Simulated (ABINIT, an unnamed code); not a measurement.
# CsHgF3 (Pm-3m): bands and cutoff in G0W0 with ABINIT

Wanted: a converged G0W0 gap of CsHgF3 (Pm-3m), or an estimate of the limit.

Program: ABINIT 10.8.3. Level of theory: LDA and many-body steps on it, plane waves. Results are calculated unless marked as measured.

## (1) The starting structure

Symmetry: Pm-3m, No. 221, cubic system. The conventional cell has a = 4.570 Å, b = 4.570 Å, c = 4.570 Å, α = 90.00°, β = 90.00°, γ = 90.00°. Cs has 12 F at 3.23 Å nearest. Nearest to Hg lie 6 F at 2.29 Å. F has 2 Hg at 2.29 Å and 4 Cs at 3.23 Å nearest. Farther neighbours and most contacts between anions are not listed.

The cell and positions come from the Crystallography Open Database and are kept as given unless a step says otherwise. Spin-orbit coupling is left out unless a step names it.

## (2) Empty states on the mesh, 2×2×2 mesh, 198 bands

This step: ABINIT 10.8.3; DFT, LDA, plane waves, norm-conserving pseudopotentials.

The sums over transitions need many empty states on a uniform mesh; this step solves for them.

Contents of run.abi:

```
acell 3*1.0 Angstrom
rprim 
  4.570000000000 0.000000000000 0.000000000000
  0.000000000000 4.570000000000 0.000000000000
  0.000000000000 0.000000000000 4.570000000000
ntypat 3
znucl 55 80 9
natom 5
typat 1 2 3 3 3
xred 
  0.000000000000 0.000000000000 0.000000000000
  0.500000000000 0.500000000000 0.500000000000
  0.000000000000 0.500000000000 0.500000000000
  0.500000000000 0.000000000000 0.500000000000
  0.500000000000 0.500000000000 0.000000000000
pp_dirpath "pseudos"
pseudos "Cs.upf, Hg.upf, F.upf"
ecut 36
ngkpt 2 2 2
nshiftk 1
shiftk 0 0 0
kptopt 1
chksymbreak 0
iscf -2
irdden 1
istwfk *1
nband 198
nbdbuf 18
tolwfr 1e-09
nstep 60
prtvol 0
indata_prefix "in"
outdata_prefix "out"
tmpdata_prefix "tmp"
```

The run is started by

```console
$ OMP_NUM_THREADS=1 mpirun -n 4 abinit run.abi > log
```

Numbers of over 12 decimals in the logs are rounded to 6 here.

Output:

```text
.Version 10.8.3 of ABINIT. v10.8.2 released Aug 2026.

 Symmetries : space group Pm -3 m (#221); Bravais cP (primitive cubic)
[... echo of the input left out ...]
== DATASET  1 ==================================================================
-   mpi_nproc: 4, omp_nthreads: 1 (-1 if OMP is not activated)

--- !DatasetInfo
iteration_state: {dtset: 1, }
dimensions: {natom: 5, nkpt: 4, mband: 198, nsppol: 1, nspinor: 1, nspden: 1, mpw: 6704, }
cutoff_energies: {ecut:  36.0, pawecutdg:  -1.0, }
[...]
2.69730    2.69730    2.69897    2.69897    2.69897    2.71728    2.81623    2.81623
   2.81623    2.83585    2.83585    2.84245    2.84245    2.85040    2.86627    2.86659
   2.86659    2.86659    3.04349    3.04684    3.05521    3.06364
 prteigrs : prtvol=0 or 1, do not print more k-points.

== END DATASET(S) ==============================================================
================================================================================

 -outvars: echo values of variables after computation  --------
            nband         198
             nkpt           4
          spgroup         221
 [... the other variables as echoed above ...]

 Calculation completed.
```

Elapsed: 66 s, on 4 MPI ranks of Arm Neoverse V1, shared host; peak memory 0.44 GiB; 4.4 min of CPU time.

Numbers from this step:

| Quantity | Value |
| --- | --- |
| gap | 0.4452 eV |
| k of the valence top | 0.5, 0.5, 0 |
| k of the conduction bottom | 0, 0, 0 |
| least direct gap | 2.582 eV |
| k points computed | 4 |
| lowest point of the top converged band, above the valence top | 70.9586 eV |

On this mesh the gap is 0.445 eV.

The density comes from a self-consistent run that is not shown.

## (3) Screening, 2×2×2 mesh, 44 bands, screening to 62.6 eV

The RPA dielectric matrix is built and inverted for each q.

This step: RPA screening on LDA, plane waves, norm-conserving pseudopotentials.

Edit run.abi of step 2 so:

```diff
@@ -23,10 +23,11 @@
 chksymbreak 0
-iscf -2
-irdden 1
 istwfk *1
-nband 198
-nbdbuf 18
-tolwfr 1e-09
-nstep 60
-prtvol 0
+occopt 1
+irdwfk 1
+optdriver 3
+nband 44
+ecuteps 2.3
+inclvkb 2
+awtr 1
+symchi 1
 indata_prefix "in"
```

Output:

```text
.Version 10.8.3 of ABINIT. v10.8.2 released Aug 2026.

 Symmetries : space group Pm -3 m (#221); Bravais cP (primitive cubic)
[... echo of the input left out ...]
== DATASET  1 ==================================================================
-   mpi_nproc: 4, omp_nthreads: 1 (-1 if OMP is not activated)

--- !DatasetInfo
iteration_state: {dtset: 1, }
dimensions: {natom: 5, nkpt: 4, mband: 44, nsppol: 1, nspinor: 1, nspden: 1, mpw: 6704, }
cutoff_energies: {ecut:  36.0, pawecutdg:  -1.0, }
electrons: {nelect:   5.00000000E+01, charge:   0.00000000E+00, occopt:   1.00000000E+00, tsmear:   1.00000000E-02, }

 SCREENING: Calculation of the susceptibility and dielectric matrices

 Based on a program developped by R.W. Godby, V. Olevano, G. Onida, and L. Reining.
 Incorporated in ABINIT by V. Olevano, G.-M. Rignanese, and M. Torrent.
.Using double precision arithmetic ; gwpc =  8

[... cell and pseudopotentials left out ...]
--------------------------------------------------------------------------------

 ==== K-mesh for the wavefunctions ====
 Number of points in the irreducible wedge :     4
[... list of points left out ...]
 Together with 48 symmetry operations and time-reversal symmetry
 yields     8 points in the full Brillouin Zone.

 ==== Q-mesh for the screening function ====
 Number of points in the irreducible wedge :     4
[... list of points left out ...]
 Together with 48 symmetry operations and time-reversal symmetry
 yields     8 points in the full Brillouin Zone.

 setmesh: FFT mesh size selected  =    30x   30x   30
          total number of points  =        27000

 vcoul_init : cutoff-mode = AUXILIARY_FUNCTION
 q-points for optical limit:   1
     1)      0.000010    0.000020    0.000030

- screening: taking advantage of time-reversal symmetry
- Maximum band index for partially occupied states nbvw = 25
- Remaining bands to be divided among processors   nbcw = 19
- Number of bands treated by each node ~4

 Number of electrons calculated from density =   50.0000; Expected =   50.0000
 average of density, n =  0.077629
 r_s =    1.4542
 omega_plasma =   26.8762 [eV]

 calculating chi0 at frequencies [eV] :
  1    0.000000E+00    0.000000E+00
  2    0.000000E+00    2.687621E+01

--------------------------------------------------------------------------------
  q-point number  1        q = ( 0.000000, 0.000000, 0.000000) [r.l.u.]
--------------------------------------------------------------------------------
[... chi0 elements left out ...]
 For q-point:  0.000010 0.000020 0.000030
  dielectric constant =   3.1748
  dielectric constant without local fields =   3.3444

  Average fulfillment of the sum rule on Im[epsilon] for q-point    1 :     14.95  [%]
[... wings left out ...]
  q-point number  2        q = ( 0.500000, 0.000000, 0.000000) [r.l.u.]
--------------------------------------------------------------------------------
[... chi0 elements left out ...]
  Average fulfillment of the sum rule on Im[epsilon] for q-point    2 :     22.27  [%]

 [... 2 further q-points ...]
```

Elapsed: 7.4 s, on 4 MPI ranks; peak memory 0.83 GiB.

This step gave:

- ε∞ with local fields, on this mesh, along the program's q direction: 3.175
- the same without local fields: 3.344
- plasma frequency: 26.88 eV
- plane waves in the screening matrix: 93

Local fields lower ε∞ by 5 %. On a Γ-centred mesh this coarse the value itself is usually too large, while a short band sum pulls it down.

## (4) 44 bands, 62.6 eV

The self-energy is evaluated for the states that the input lists, and the levels follow from it, in one-shot runs by the linearised quasiparticle equation.

This step: G0W0 on LDA, plane waves, norm-conserving pseudopotentials.

Edit run.abi of step 3 so:

```diff
@@ -26,8 +26,17 @@
 irdwfk 1
-optdriver 3
+optdriver 4
 nband 44
+gwcalctyp 0
+ecutsigx 36
+symsigma 1
+nkptgw 2
+kptgw 
+  0.5000000000 0.5000000000 0.0000000000
+  0.0000000000 0.0000000000 0.0000000000
+bdgw 
+  23 27
+  23 28
 ecuteps 2.3
-inclvkb 2
-awtr 1
-symchi 1
+irdscr 1
+ppmodel 1
 indata_prefix "in"
```

Output:

```text
.Version 10.8.3 of ABINIT. v10.8.2 released Aug 2026.

 Symmetries : space group Pm -3 m (#221); Bravais cP (primitive cubic)
[... echo of the input left out ...]
== DATASET  1 ==================================================================
-   mpi_nproc: 4, omp_nthreads: 1 (-1 if OMP is not activated)

--- !DatasetInfo
iteration_state: {dtset: 1, }
dimensions: {natom: 5, nkpt: 4, mband: 44, nsppol: 1, nspinor: 1, nspden: 1, mpw: 6704, }
cutoff_energies: {ecut:  36.0, pawecutdg:  -1.0, }
electrons: {nelect:   5.00000000E+01, charge:   0.00000000E+00, occopt:   1.00000000E+00, tsmear:   1.00000000E-02, }

 SIGMA: Calculation of the GW corrections

 Based on a program developped by R.W. Godby, V. Olevano, G. Onida, and L. Reining.
 Incorporated in ABINIT by V. Olevano, G.-M. Rignanese, and M. Torrent.
.Using double precision arithmetic ; gwpc =  8

[... cell and pseudopotentials left out ...]
--------------------------------------------------------------------------------

 ==== K-mesh for the wavefunctions ====
 Number of points in the irreducible wedge :     4
[... list of points left out ...]
 Together with 48 symmetry operations and time-reversal symmetry
 yields     8 points in the full Brillouin Zone.

 ==== Q-mesh for screening function ====
 Number of points in the irreducible wedge :     4
[... list of points left out ...]
 Together with 48 symmetry operations and time-reversal symmetry
 yields     8 points in the full Brillouin Zone.

 vcoul_init : cutoff-mode = AUXILIARY_FUNCTION
 q-points for optical limit:   1
     1)      0.000010    0.000020    0.000030
 setmesh: FFT mesh size selected  =    48x   48x   48
          total number of points  =       110592

 Number of electrons calculated from density =   50.0000; Expected =   50.0000
 average of density, n =  0.077629
 r_s =    1.4542
 omega_plasma =   26.8762 [eV]

 === KS Band Gaps ===
  >>>> For spin  1
   Minimum direct gap =   2.5823 [eV], located at k-point      :   0.0000  0.0000  0.0000
   Fundamental gap    =   0.4452 [eV], Top of valence bands at :   0.5000  0.5000  0.5000
                                       Bottom of conduction at :   0.0000  0.0000  0.0000
 SIGMA fundamental parameters:
 PLASMON POLE MODEL  1
 number of plane-waves for SigmaX                 6667
 number of plane-waves for SigmaC and W             93
 number of plane-waves for wavefunctions          6667
 number of bands                                    44
 number of independent spin polarizations            1
 number of spinorial components                      1
 number of k-points in IBZ                           4
 number of q-points in IBZ                           4
 number of symmetry operations                      48
 number of k-points in BZ                            8
 number of q-points in BZ                            8
 number of frequencies for dSigma/dE                 9
 frequency step for dSigma/dE [eV]                0.25
 number of omega for Sigma on real axis              0
 max omega for Sigma on real axis  [eV]           0.00
 zcut for avoiding poles [eV]                     0.10

 EPSILON^-1 parameters (SCR file):
 dimension of the eps^-1 matrix on file             93
 dimension of the eps^-1 matrix used                93
 number of plane-waves for wavefunctions          6667
 number of bands                                    44
 number of q-points in IBZ                           4
 number of frequencies                               2
 number of real frequencies                          1
 number of imag frequencies                          1

 matrix elements of self-energy operator (all in [eV])

 Perturbative Calculation

--- !SelfEnergy_ee
iteration_state: {dtset: 1, }
kpoint     : [   0.500,    0.500,    0.000, ]
spin       : 1
KS_gap     :    4.095
QP_gap     :    6.937
Delta_QP_KS:    2.841
data: !SigmaeeData |
     Band     E0 <VxcDFT>   SigX SigC(E0)      Z dSigC/dE  Sig(E)    E-E0       E
       23   0.449 -22.195 -29.534   5.668   0.750  -0.334 -23.448  -1.252  -0.803
       24   0.449 -22.195 -29.534   5.668   0.750  -0.334 -23.448  -1.252  -0.803
       25   2.484 -24.708 -29.992   4.369   0.782  -0.278 -25.424  -0.716   1.768
       26   6.579 -18.573 -13.877  -2.052   0.804  -0.244 -16.447   2.125   8.705
       27  10.255 -10.770  -5.905  -2.351   0.852  -0.173  -8.627   2.143  12.398

--- !SelfEnergy_ee
iteration_state: {dtset: 1, }
kpoint     : [   0.000,    0.000,    0.000, ]
spin       : 1
KS_gap     :    2.582
QP_gap     :    5.942
Delta_QP_KS:    3.360
data: !SigmaeeData |
     Band     E0 <VxcDFT>   SigX SigC(E0)      Z dSigC/dE  Sig(E)    E-E0       E
       23   0.347 -21.417 -28.704   5.644   0.745  -0.343 -22.640  -1.224  -0.877
       24   0.347 -21.417 -28.704   5.644   0.745  -0.343 -22.640  -1.224  -0.877
       25   0.347 -21.417 -28.704   5.644   0.745  -0.343 -22.640  -1.224  -0.877
       26   2.929 -13.755  -9.034  -2.183   0.842  -0.188 -11.618   2.136   5.066
       27   8.932  -8.337  -3.578  -2.437   0.866  -0.155  -6.327   2.010  10.942
       28   8.932  -8.337  -3.578  -2.437   0.866  -0.155  -6.327   2.010  10.942

== END DATASET(S) ==============================================================
================================================================================

 -outvars: echo values of variables after computation  --------
           etotal      0.0000000000E+00
            nband          44
             nkpt           4
          spgroup         221
 [... the other variables as echoed above ...]

 Calculation completed.
```

Elapsed: 5 s, on 4 MPI ranks; peak memory 0.22 GiB; 19 s of CPU time.

This step gave:

- G0W0 gap on the points computed: 3.298 eV
- starting gap on the mesh: 0.4452 eV
- k of the valence top: 0.5, 0.5, 0
- k of the conduction bottom: 0, 0, 0
- Z at the valence top: 0.782
- Z at the conduction bottom: 0.842
- least direct G0W0 gap on the computed points: 5.943 eV

The gap on the mesh goes from 0.45 eV to 3.30 eV, a correction of +2.85 eV.

## (5) Screening, 2×2×2 mesh, 88 bands, screening to 114.3 eV

This step: RPA screening on LDA, plane waves, norm-conserving pseudopotentials.

Edit run.abi of step 4 so:

```diff
@@ -26,17 +26,8 @@
 irdwfk 1
-optdriver 4
-nband 44
-gwcalctyp 0
-ecutsigx 36
-symsigma 1
-nkptgw 2
-kptgw 
-  0.5000000000 0.5000000000 0.0000000000
-  0.0000000000 0.0000000000 0.0000000000
-bdgw 
-  23 27
-  23 28
-ecuteps 2.3
-irdscr 1
-ppmodel 1
+optdriver 3
+nband 88
+ecuteps 4.2
+inclvkb 2
+awtr 1
+symchi 1
 indata_prefix "in"
```

Output:

```text
.Version 10.8.3 of ABINIT. v10.8.2 released Aug 2026.

 Symmetries : space group Pm -3 m (#221); Bravais cP (primitive cubic)
[... echo of the input left out ...]
== DATASET  1 ==================================================================
-   mpi_nproc: 4, omp_nthreads: 1 (-1 if OMP is not activated)

--- !DatasetInfo
iteration_state: {dtset: 1, }
dimensions: {natom: 5, nkpt: 4, mband: 88, nsppol: 1, nspinor: 1, nspden: 1, mpw: 6704, }
cutoff_energies: {ecut:  36.0, pawecutdg:  -1.0, }
electrons: {nelect:   5.00000000E+01, charge:   0.00000000E+00, occopt:   1.00000000E+00, tsmear:   1.00000000E-02, }

 SCREENING: Calculation of the susceptibility and dielectric matrices

 Based on a program developped by R.W. Godby, V. Olevano, G. Onida, and L. Reining.
 Incorporated in ABINIT by V. Olevano, G.-M. Rignanese, and M. Torrent.
.Using double precision arithmetic ; gwpc =  8

[... cell and pseudopotentials left out ...]
--------------------------------------------------------------------------------

 ==== K-mesh for the wavefunctions ====
 Number of points in the irreducible wedge :     4
[... list of points left out ...]
 Together with 48 symmetry operations and time-reversal symmetry
 yields     8 points in the full Brillouin Zone.

 ==== Q-mesh for the screening function ====
 Number of points in the irreducible wedge :     4
[... list of points left out ...]
 Together with 48 symmetry operations and time-reversal symmetry
 yields     8 points in the full Brillouin Zone.

 setmesh: FFT mesh size selected  =    32x   32x   32
          total number of points  =        32768

 vcoul_init : cutoff-mode = AUXILIARY_FUNCTION
 q-points for optical limit:   1
     1)      0.000010    0.000020    0.000030

- screening: taking advantage of time-reversal symmetry
- Maximum band index for partially occupied states nbvw = 25
- Remaining bands to be divided among processors   nbcw = 63
- Number of bands treated by each node ~15

 Number of electrons calculated from density =   50.0000; Expected =   50.0000
 average of density, n =  0.077629
 r_s =    1.4542
 omega_plasma =   26.8762 [eV]

 calculating chi0 at frequencies [eV] :
  1    0.000000E+00    0.000000E+00
  2    0.000000E+00    2.687621E+01

--------------------------------------------------------------------------------
  q-point number  1        q = ( 0.000000, 0.000000, 0.000000) [r.l.u.]
--------------------------------------------------------------------------------
[... chi0 elements left out ...]
 For q-point:  0.000010 0.000020 0.000030
  dielectric constant =   3.3567
  dielectric constant without local fields =   3.6031

  Average fulfillment of the sum rule on Im[epsilon] for q-point    1 :     38.82  [%]
[... wings left out ...]
  q-point number  2        q = ( 0.500000, 0.000000, 0.000000) [r.l.u.]
--------------------------------------------------------------------------------
[... chi0 elements left out ...]
  Average fulfillment of the sum rule on Im[epsilon] for q-point    2 :     48.31  [%]

 [... 2 further q-points ...]
```

It took 16 s on 4 MPI ranks; peak memory 0.99 GiB.

Numbers from this step:

| Item | Value |
| --- | --- |
| ε∞ with local fields, on this mesh, along the program's q direction | 3.357 |
| the same without local fields | 3.603 |
| plasma frequency | 26.88 eV |
| plane waves in the screening matrix | 251 |

(Part 1 of 2 ends here.)

[Paths, hosts, dates, memory and timing lines, banners, echoed tables and standing remarks are left out of the program output.]

[Logs are printed without paths, hosts, clocks, repeated set-up lines and the standing remarks that a program may print on its own settings, such as how far it seeks lower states.]

[Runs of the session that timed out or met a known fault of the program may be left out.]

[Hosts, paths, dates, database ids (printed as entryN), source tags and the programs' standing remarks are cut or masked in the printed files.]

[G0W0 gaps are taken among the corrected bands and points alone; a level outside them can change the order at an edge.]

[Where the unnamed code stands beside ABINIT at settings called matched, ABINIT's density can come from a denser mesh and the files from another edition; pairs whose starting gaps differed by over 0.03 eV were left out, so agreement reads better than it is.]
